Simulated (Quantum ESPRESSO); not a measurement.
Consider DyZn (P4/mmm).

```xyz
2
Lattice="3.5680 0.0000 0.0000 0.0000 3.5680 0.0000 0.0000 0.0000 3.5450" Properties=species:S:1:pos:R:3 pbc="T T T"
Dy    0.0000    0.0000    0.0000
Zn    1.7840    1.7840    1.7725
```

Absorber: atom 1, with 8 Zn at 3.08 Å, 2 Dy at 3.54 Å and 4 Dy at 3.57 Å (cube and octahedron, as in bcc, site symmetry 4/mmm). Method: Quantum ESPRESSO XSpectra, LDA, excited-electron core hole (neutral cell), 8-atom cell with 6.2 Å between holes, 5×5×5 k points, dipole transitions, Lorentzian half width 2.08 eV (not a setting of the program: the run's 0.4 eV curve was folded afterwards with a further Lorentzian), without spin-orbit coupling.

Predict the near-edge structure at the Dy L₃ edge.

Main maxima up to 30 eV above the zero (height): 2.5 eV (1.51) and 18.6 eV (0.77). At an L edge the dipole rule selects empty d (and weakly s) states on the absorber, and the strong line at the onset measures the empty part of its d band. 

The Dy L₃ spectrum (energy from the energy zero of the input (xe0, at the border of filled and empty states); intensity scaled to a mean of 1 over the first 20 eV; folded afterwards to Lorentzian half width 2.08 eV; the points at xe0, where the cut of filled states can leave a spike, are interpolated):

| E (eV) | intensity |
| --- | --- |
| -2.00 | 0.46 |
| -1.25 | 0.62 |
| -0.50 | 0.83 |
| 0.25 | 1.08 |
| 1.00 | 1.32 |
| 1.75 | 1.47 |
| 2.50 | 1.51 |
| 3.25 | 1.47 |
| 4.00 | 1.42 |
| 4.75 | 1.40 |
| 5.50 | 1.37 |
| 6.25 | 1.30 |
| 7.00 | 1.21 |
| 7.75 | 1.13 |
| 8.50 | 1.06 |
| 9.25 | 0.98 |
| 10.00 | 0.90 |
| 10.75 | 0.83 |
| 11.50 | 0.76 |
| 12.25 | 0.71 |
| 13.00 | 0.67 |
| 13.75 | 0.65 |
| 14.50 | 0.65 |
| 15.25 | 0.66 |
| 16.00 | 0.68 |
| 16.75 | 0.71 |
| 17.50 | 0.74 |
| 18.25 | 0.76 |
| 19.00 | 0.77 |
| 19.75 | 0.75 |
| 20.50 | 0.73 |
| 21.25 | 0.71 |
| 22.00 | 0.70 |
| 22.75 | 0.70 |
| 23.50 | 0.71 |
| 24.25 | 0.72 |
| 25.00 | 0.72 |
| 25.75 | 0.72 |
| 26.50 | 0.71 |
| 27.25 | 0.71 |
| 28.00 | 0.71 |
| 28.75 | 0.70 |
| 29.50 | 0.70 |
| 30.25 | 0.71 |
| 31.00 | 0.71 |
| 31.75 | 0.72 |

Only the L₃ part is meant: spin–orbit coupling of the core level isn't computed and the L₂ copy isn't added. The run has no spin polarisation, although Dy can carry a moment. Lanthanide 4f electrons are frozen in the core. The holes are only 6.2 Å apart, so the shape is probably not converged with cell size; no larger cell was run here. Lifetime broadening is put in by hand, and intensities beyond about 20 eV depend on it and on the partial waves; weight that the partial waves miss at high energy is lost. The structure is a published determination, not relaxed.

Wall times of the underlying runs (LDA, DyZn, cutoff 44 Ry), all on 4 MPI ranks of AMD EPYC 9R45 (Zen 5), shared host:

| program | run | atoms | k-mesh | core hole | wall time |
| --- | --- | --- | --- | --- | --- |
| Quantum ESPRESSO's pw.x | SCF | 2 | 8×8×8 | – | 3.9 s |
| Quantum ESPRESSO's pw.x | SCF | 8 | 5×5×5 | XCH | 20 s |
| Quantum ESPRESSO's xspectra.x | absorption spectrum | 8 | 5×5×5 | XCH | 5.9 min |

Each time is that of one step. Some steps read the files of earlier runs, which need not all be listed here.

[Banner, clock and machine lines of the logs are left out without a mark of their own.]

[Logs are printed without paths, hosts, clocks, repeated set-up lines and the standing remarks that a program may print on its own settings, such as how far it seeks lower states.]

[Hosts, paths, dates, database ids (printed as entryN), source tags and the programs' standing remarks are cut or masked in the printed files.]

[Lists of maxima count a maximum above −3 eV only where it reaches 4 % of the highest in the window and stands out from its surroundings by 2 % of it (1.5 % where it reaches 55 %); shoulders and weaker maxima are passed over, and of the rest the first, up to two pre-edge ones and the few strongest are named.]

[This study's Quantum ESPRESSO runs used version 7.5.]
